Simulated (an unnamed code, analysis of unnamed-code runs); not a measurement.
## Vibrations at F_i in K2TiF6 (P-3m1)

Aim: the vibrational modes that F_i brings to K2TiF6 (P-3m1) at charge 0. Model: a cell of 54 host atoms with 1 F put in, relaxed beforehand.

Main program and level: unnamed code; plane-wave PAW DFT, r2SCAN; finite-displacement force constants among the atoms nearest to a defect, the others at rest; PAW set soft_1.

**1. Starting point**

The cell holds 55 atoms: 12 K, 6 Ti and 37 F. Its edges and angles: a = 9.876 Å, b = 9.876 Å, c = 9.207 Å, α = 90.0°, β = 90.0°, γ = 120.0°. It derives from K2TiF6 (space group P-3m1). Nearest the centre at fractional (0.180, 0.846, 0.011): F55 at 1.22 Å, F37 at 1.95 Å, F41 at 1.95 Å, K5 at 2.07 Å, K28 at 2.41 Å, F25 at 2.49 Å, F22 at 2.50 Å, Ti7 at 3.01 Å.

The cell's shortest repeat is 9.2 Å.

**2. Vibrational modes, charge 0, moment 1**

Forces under small displacements give the force constants. A mode that lives on the defect needs only the atoms around it, at up to six displacements each.

The 9 atoms nearest to the defect's starting centre are displaced in turn, the others stay at rest.

Contents of phon.q0_M1/input.yaml:

```yaml
crystal:
  lattice:
    - [8.55307385, 4.93811949, 0.0]
    - [-8.55307385, 4.93811949, 0.0]
    - [0.0, 0.0, 9.20712616]
  atoms:
    - { symbol: K, position: [-0.00129335907, 0.66518333842, 0.36471197276] }
    - { symbol: K, position: [0.33336157198, 0.33446496937, 0.34381194533] }
    - { symbol: K, position: [0.66786866808, -0.00020336319, 0.34376189974] }
    - { symbol: K, position: [-0.00299141226, 0.33661783697, 0.15110454113] }
    - { symbol: K, position: [0.34453536891, 0.01123165469, 0.14944305364] }
    - { symbol: K, position: [0.67043963858, 0.66356577471, 0.1517327693] }
    - { symbol: Ti, position: [-0.00201657397, 0.01544467989, -0.00753529847] }
    - { symbol: Ti, position: [0.34962756533, 0.66451528968, -0.00766822063] }
    - { symbol: Ti, position: [0.66738162704, 0.33386180786, -0.0021791208] }
    - { symbol: F, position: [0.15659534705, 0.00027672635, 0.38404103235] }
    - { symbol: F, position: [0.48956109473, 0.66570721709, 0.38137893101] }
    - { symbol: F, position: [0.82270994576, 0.33111781752, 0.38598928405] }
    - { symbol: F, position: [-0.00078207436, 0.15613372264, 0.38087167929] }
    - { symbol: F, position: [0.33353713676, 0.82303538512, 0.38454177647] }
    - { symbol: F, position: [0.66456857849, 0.48929699597, 0.38616447932] }
    - { symbol: F, position: [0.17407583368, 0.50228011731, 0.39553486524] }
    - { symbol: F, position: [0.50746135029, 0.17391899754, 0.38660243378] }
    - { symbol: F, position: [0.83575594037, 0.84079983427, 0.39497256323] }
    - { symbol: F, position: [0.1575926299, 0.17270458004, 0.10447059528] }
    - { symbol: F, position: [0.50673767755, 0.82373947114, 0.10464509599] }
    - { symbol: F, position: [0.81900653601, 0.48557179157, 0.11751284663] }
    - { symbol: F, position: [0.20280575137, 0.63485873903, 0.13753075363] }
    - { symbol: F, position: [0.50752675917, 0.32930507617, 0.11042418356] }
    - { symbol: F, position: [0.84053729843, 0.02914656829, 0.09409686491] }
    - { symbol: F, position: [-0.03144569476, 0.86830410924, 0.13648644362] }
    - { symbol: F, position: [0.36308108325, 0.50701376705, 0.0941986229] }
    - { symbol: F, position: [0.66314049724, 0.17398149742, 0.11021840267] }
    - { symbol: K, position: [-0.00117085878, 0.66569052779, 0.83530936738] }
    - { symbol: K, position: [0.33801552096, 0.33339243382, 0.84503236007] }
    - { symbol: K, position: [0.66742797454, 0.00479260402, 0.84504289561] }
    - { symbol: K, position: [0.00290070728, 0.33689716114, 0.64530450325] }
    - { symbol: K, position: [0.33302074135, -0.00044811007, 0.65087271223] }
    - { symbol: K, position: [0.67051548475, 0.66940260967, 0.64484860824] }
    - { symbol: Ti, position: [0.0011177544, 0.00281124928, 0.49810116395] }
    - { symbol: Ti, position: [0.33619201855, 0.66758663969, 0.49855348794] }
    - { symbol: Ti, position: [0.66506423138, 0.33152488261, 0.49878189603] }
    - { symbol: F, position: [0.15419956012, -0.00245900049, 0.89503410794] }
    - { symbol: F, position: [0.50298809472, 0.67369314125, 0.87040933041] }
    - { symbol: F, position: [0.82735296293, 0.3363521567, 0.88616883434] }
    - { symbol: F, position: [0.00727905517, 0.16919880426, 0.87057959525] }
    - { symbol: F, position: [0.33165906548, 0.82074048625, 0.89539025178] }
    - { symbol: F, position: [0.6695262847, 0.49359204841, 0.88614661324] }
    - { symbol: F, position: [0.18421643656, 0.51166676785, 0.88353253922] }
    - { symbol: F, position: [0.51049143469, 0.17688561697, 0.88179865156] }
    - { symbol: F, position: [0.84521771928, 0.85062887634, 0.88284440116] }
    - { symbol: F, position: [0.16117216533, 0.16089453729, 0.60892962823] }
    - { symbol: F, position: [0.49437748678, 0.82774351625, 0.60927092478] }
    - { symbol: F, position: [0.82488895261, 0.49138740728, 0.61006572885] }
    - { symbol: F, position: [0.17973635499, 0.67028206787, 0.6133220248] }
    - { symbol: F, position: [0.50929698469, 0.33281173637, 0.61295795363] }
    - { symbol: F, position: [0.84801355336, 0.0083164864, 0.6135469959] }
    - { symbol: F, position: [0.00379929208, 0.84613599218, 0.61253711821] }
    - { symbol: F, position: [0.34177341419, 0.51449921807, 0.61398286007] }
    - { symbol: F, position: [0.66652144326, 0.17594977871, 0.61300339055] }
    - { symbol: F, position: [0.09087361596, 0.75569217902, 0.1010656182] }
  host:
    repeats: [1, 1, 2]
    atoms:
      - { symbol: K, position: [0.0, 0.66666667, 0.70030452] }
      - { symbol: K, position: [0.33333333, 0.33333333, 0.70030452] }
      # ... 25 more atoms of the perfect host
basis:
  ecutwfc: 500
  xc_grid: 2
hamiltonian:
  xc: r2scan
  pseudopotentials: { kind: paw, paw: { folder: soft_1 } }
kpoints:
  mp_grid: { grid: [1, 1, 1] }
magnetization:
  spin_polarized: true
  initial_magnetization: 1
  spin_locking: { lock_magnetization: hard }
scf:
  occupations: { method: fermi_dirac, width: 0.01 }
  max_iter: 100
output: {}
checkpoint:
  read: "../q0_M1.relax_smeared.run"
  write: "../phon.q0_M1.run"
  compress: false
  write_wavefunctions: false
  write_every: 100000
phonons:
  supercell: [1, 1, 1]
  displaced_sites: [4, 6, 7, 21, 24, 27, 36, 40, 54]
```

The run is started by

```
$ dft run input.yaml --threads 4 --pin off --max-ram 11304MiB --backend cpu --events-out ev --progress --plain --runs-dir out
```

Numbers of over 12 decimals in the logs are rounded to 6 here.

Output:

```text
[... repeated set-up lines and file paths are left out, and long positions are rounded to six places ...]
Warning: basis.xc_grid 2: finite-displacement phonons take 5 at the least, and a number is run as typed, so the frequencies can be off [figures from the program's tests cut]
Warning: This run holds its total moment fixed (magnetization.spin_locking.lock_magnetization: hard) and mixes its density by anderson or broyden (scf.mixing.algorithm, typed or taken by auto). [...]
Engine: dft, aarch64-unknown-linux-gnu
Pseudopotentials: kind: paw
Pseudopotential: K, paw, valence charge 9, recommended cutoff 500 eV (meta_gga), soft_1/K.paw
Pseudopotential: Ti, paw, valence charge 12, recommended cutoff 500 eV (meta_gga), soft_1/Ti.paw
Pseudopotential: F, paw, valence charge 7, recommended cutoff 500 eV (meta_gga), soft_1/F.paw
Functional definition: r2SCAN
  parameter k0 = 0.174
  parameter k1 = 0.065
  parameter a1 = 4.9479
  exchange = r2scan_x(k0 = k0, k1 = k1, a1 = a1)
  correlation = r2scan_c
Crystal: 55 atoms, lattice volume = 777.746 Å³
Basis set: ecut = 500 eV, 19761 PW (Γ), exchange–correlation on 150×150×144 points (8 copies of the dense FFT grid, shifted against one another)
Bands: 275, of which v1, the nominal top of the filled ones, is band 220 counted from 1 (219 counted from 0)
Symmetry: 1 space group operations
k-points: 1
Non-local potential: K, projectors of the file, l = 0: 3, l = 1: 2, l = 2: 2
Non-local potential: Ti, projectors of the file, l = 0: 3, l = 1: 2, l = 2: 3, l = 3: 1
Non-local potential: F, projectors of the file, l = 0: 2, l = 1: 2, l = 2: 1
PAW form: soft (Blöchl's): semilocal exchange-correlation on the pseudo side does not see the compensation charge
PAW frozen core: K, regenerated for the run's functional (the file was generated under x = pbe(κ = 0.804, μ = 0.219515), c = pbe(β = 0.066725))
PAW frozen core: Ti, regenerated for the run's functional (the file was generated under x = pbe(κ = 0.804, μ = 0.219515), c = pbe(β = 0.066725))
PAW frozen core: F, regenerated for the run's functional (the file was generated under x = pbe(κ = 0.804, μ = 0.219515), c = pbe(β = 0.066725))
PAW one-centre angular grid: K, 302 points (default); XC on 160 Gauss nodes
PAW one-centre angular grid: Ti, 590 points (default); XC on 160 Gauss nodes
PAW one-centre angular grid: F, 302 points (default); XC on 160 Gauss nodes
Initial density: read from a saved state, or passed on in memory by an earlier SCF of this step, an earlier step, the calling program or the single point that the run made first
Stability of the state it starts from, as read at its close in the collinear treatment: not read, because the mixer in use, unlike msr1, does not test its closes by its own steps (another_mixer); its run was given moments
Starting moments: Σ|m| = 1 μB on 55 of 55 sites; this step starts from the density that it was given
Initial wavefunctions: those read from a saved state, or passed on in memory by an earlier step or the calling program
Functional: x = r2scan, c = r2scan; τ floored in thin density (d = 2e-4 eV/Å³)
iter 1 solved again at ethr=7.00e-12 eV; its pass at ethr=3.10e-3 eV (dr2=3.07e-8 eV) is discarded
SCF iter   1: F=—  HF=-63579.523855 eV  |F-HF|=—  |Δ(HF+E_count)|=         —  Δρ=1.09e-6 (↑9.09e-7 ↓1.09e-6)  dr2=3.07e-8  dr2_τ=4.67e-10  dr2_m=2.79e-10  M=1.000 μB ∫|m|=1.120 μB  β_m=1.20  ethr=7.00e-12  ⟨swp⟩=1.5  Hψ=1545  notcnv=0
preconditioner: auto → Resta (q_TF=auto, 2.480 Å⁻¹)  ε∞=3.4  [insulator: Δε(μ)=2.614 eV  Ē_g=16.908 eV  σ=0.010 eV  W_gap=1.00  n_scr=198 (ndim 8)  ℏωp=26.3 eV  f_vac=0.079  D(μ)=0.00/eV (n_scr^D=0)  ε∞_Penn≈3.4]
spin=Collinear: Resta preconditioning applied to the charge; magnetization (m = ρ↑ − ρ↓) channel mixes plain (no charge-response kernel on spin).
[...]
SCF 54 converged in 5 iterations: F = -63579.523849 eV  dr2 = 4.33e-12
[...]
SCF 55 converged in 11 iterations: F = -63579.523837 eV  dr2 = 1.77e-12
[...]
SCF 56 converged in 5 iterations: F = -63579.523851 eV  dr2 = 4.15e-12
SCF converged after 2 iterations
Stability not checked: this state was not tested for a lower state beside it, because the mixer in use, unlike msr1, does not test its closes by its own steps (another_mixer; see scf.mixing.algorithm and scf.lower_state_search)
Magnetization: 1.0000 μB (220.0000 up, 219.0000 down)
Absolute magnetization: 1.1243 μB (∫|ρ↑−ρ↓|, with the PAW one-centre terms)
Spin contamination: 0.0044 ħ² per cell (⟨S²⟩ above its minimum at these occupations)
Per-site moments (μB) at R_I (Å): [(-0.000918263, 1.068234), (-1.0795414721750603e-5, 1.140807), (-9.58965375141956e-6, 1.139853), [... 52 left out ...]
Free energy (F): -63579.523855 eV
Harris-Foulkes:  -63579.523855 eV  (|F-HF|=7.28e-12)
Internal energy: -63579.523855 eV  (E = F + TS)
E sigma→0 (E₀):  -63579.523855 eV
Fermi energy:    2.781416 (↑ 4.139483, ↓ 2.681184) eV
--- Per-component energies (eV) ---
  E_band       = -4421.213086
  E_kinetic    = 12093.620401
  E_local      = -37073.501122  (includes V_loc(G=0)·N_el)
  E_nonlocal   = 3683.612848
  E_hartree    = 13962.012500
  E_xc         = -5128.944787
  E_vxc        = -7386.392151  (∫ρ·V_xc dr)
  E_paw        = -23411.964990  (= ΣΔE_a)
  E_vpaw       = -4168.956976  (= ΣTr[D̂ρ^β])
  E_aug_tail   = 0.010429  (compensation charges beyond the density's cutoff)
  E_vtau       = 506.368687  (kinetic-family band-sum trace: ∫τ·v_τ [+ j·A + Jᵃ·Aᵃ] dr)
  E_ewald      = -27699.332679
  E_core_change = -5.036454  (= ΣΔE_core)
  E_smearing   = -0.000000  (= −TS)
  E_closure    = -0.000000  (closes the sum)
  Σ components = -63579.523855   (vs F -63579.523855, Δ=0.00e0)
--- Forces (eV/Å), atoms counted from 1 ---
  atom   1  K     -0.00094572     0.00076859     0.00054850
  atom   2  K     -0.00114281    -0.00166587     0.00012077
  [... 2 atoms left out ...]
  atom   5  K      0.00063535    -0.00044241    -0.00142554
  [... 1 atom left out ...]
  atom   7  Ti     0.00117651     0.00277385    -0.00558641
  atom   8  Ti     0.00287340     0.00253194     0.00576117
  [... 10 atoms left out ...]
  atom  19  F     -0.00020508    -0.00190946     0.00211469
  [... 2 atoms left out ...]
  atom  22  F      0.00564135     0.00046646     0.00136335
  [... 2 atoms left out ...]
  atom  25  F      0.00492385     0.00164031     0.00262183
  [... 2 atoms left out ...]
  atom  28  K      0.00083204    -0.00063003    -0.00288633
  [... 8 atoms left out ...]
  atom  37  F      0.00407967    -0.00195067     0.00005058
  [... 3 atoms left out ...]
  atom  41  F     -0.00923726    -0.00215638    -0.00267505
  [... 13 atoms left out ...]
  atom  55  F     -0.00895431     0.00117763     0.00094818
  max |Σ_I F_I| component: 5.62e-3 eV/Å
--- Band table (eV) ---
  k-point 0 ↑: bands = ["-56.1073", "-56.0741", "-56.0739", "-56.0396", [... 267 left out ...] "13.7330", "13.7450", "13.8420", "13.9893"]
  k-point 0 ↓: bands = ["-56.1074", "-56.0742", "-56.0740", "-56.0408", [... 267 left out ...] "13.7340", "13.7459", "13.8479", "13.9947"]
--- Phonons: 54 displaced members + reference (amplitude 0.0025 Å, Σ member SCF iterations 460) ---
  symmetry images taken by strict's conditions (phonons.symmetry_images: auto; settled by no image being taken that strict refuses)
  force constants formed among 9 of 55 sites (K 4, Ti 6, Ti 7, F 21, F 24, K 27, F 36, F 40, F 54); the other 46 at rest. The modes move the named sites alone.
  the frequencies, the zero-point energy and the sums are of the block with the acoustic sum rule laid on its rows. Row sums over every site: 3.2e-2 eV/Å² at the most
  transpose residual: 2.9e-4 eV/Å²
  largest component of a force at the reference: 9.2e-3 eV/Å on a named site, 7.0e-3 eV/Å on a site at rest
  frequencies among the named sites at Γ of the cell (cm⁻¹): 89.63 101.17 105.92 115.70 119.41 123.91 142.64 167.96 176.45 198.93 204.25 208.21 213.58 235.54 251.90 273.41 278.50 311.14 333.60 351.68 369.05 422.67 432.36 504.59 557.63 571.39 586.84
  unstable modes among the named sites: 0
  frequencies as built, with no sum rule (cm⁻¹): 89.85 101.28 105.80 115.51 119.42 123.42 142.32 167.94 176.34 198.99 204.33 208.28 213.65 235.52 251.78 273.37 278.46 311.07 333.54 351.59 368.94 422.60 432.29 504.56 557.62 571.35 586.82
  zero-point energy: 0.461720 eV/cell   skipped modes (ω ≤ 0): 0
  not written: the harmonic force-constant file, the file of eigenvectors (these modes' are written with the force constants), the density of states and the dispersion, which are of every site
```

Elapsed: 22 min, on 4 threads of Arm Neoverse V1, shared host; peak memory 2.2 GiB; 85 min of CPU time.

Frequencies (cm⁻¹): 90, 101, 106, 116, 119, 124, 143, 168, 176, 199, 204, 208, 214, 236, 252, 273, 278, 311, 334, 352, 369, 423, 432, 505, 558, 571, 587.

The highest modes, neighbours within 0.3 cm⁻¹ together, with the atoms that hold the largest share of the mass-weighted motion:

```csv
mode (cm⁻¹),modes,mostly on,share
587,1,4 F atoms,0.67
571,1,4 F atoms,0.63
558,1,2 F atoms,0.62
505,1,3 F atoms,0.58
432,1,2 Ti atoms,0.92
423,1,2 Ti atoms,0.97
369,1,3 F atoms,0.68
352,1,2 Ti atoms,0.57
334,1,4 F atoms,0.69
311,1,5 F atoms,0.60
278,1,4 F atoms,0.58
273,1,Ti7 and 5 F,0.83
```

Displacements in the mode at 587 cm⁻¹, the longest set to 1:

```csv
atom,x,y,z
F41,-0.82,0.33,-0.46
F37,0.78,0.31,-0.44
F25,0.41,-0.24,0.40
F22,-0.40,-0.23,0.38
Ti8,0.51,-0.04,0.02
Ti7,-0.50,-0.02,0.00
K5,0.00,0.03,0.03
K28,0.00,-0.03,-0.01
```

**3. Outcome**

- atoms displaced: 9
- highest modes: 587, 571, 558, 505 cm⁻¹
- highest mode lies on: 4 F atoms, share 0.67

In words: The highest mode among the displaced atoms lies at 587 cm⁻¹, with a share of 0.67 on 4 F atoms. No mode lies more than 3 % above the host's highest zone-centre mode (662 cm⁻¹, from a linear-response run of the host's unit cell, which may be at another functional or a lower cutoff, so it is good to some per cent); those near or below it would mix with host modes that the held atoms shut out, so they aren't local modes for certain. In the relaxed cell the nearest neighbours of F41 are Ti8 at 1.87 Å, F20 at 2.58 Å and F43 at 2.65 Å. Limits: harmonic modes at zero temperature, the far atoms held, one cell of 55 atoms sampled at the zone centre, and r2SCAN's own bond lengths, which move frequencies by a few per cent. The run warns that the grid of the exchange–correlation energy is coarse for finite displacements.

[Logs are printed without paths, hosts, clocks, repeated set-up lines and the standing remarks that a program may print on its own settings, such as how far it seeks lower states.]

[Hosts, paths, dates, database ids (printed as entryN), source tags and the programs' standing remarks are cut or masked in the printed files.]

[For some hosts the program warned that the k-mesh of the response run may be too coarse for force constants and the static dielectric constant; such warnings are not shown here.]
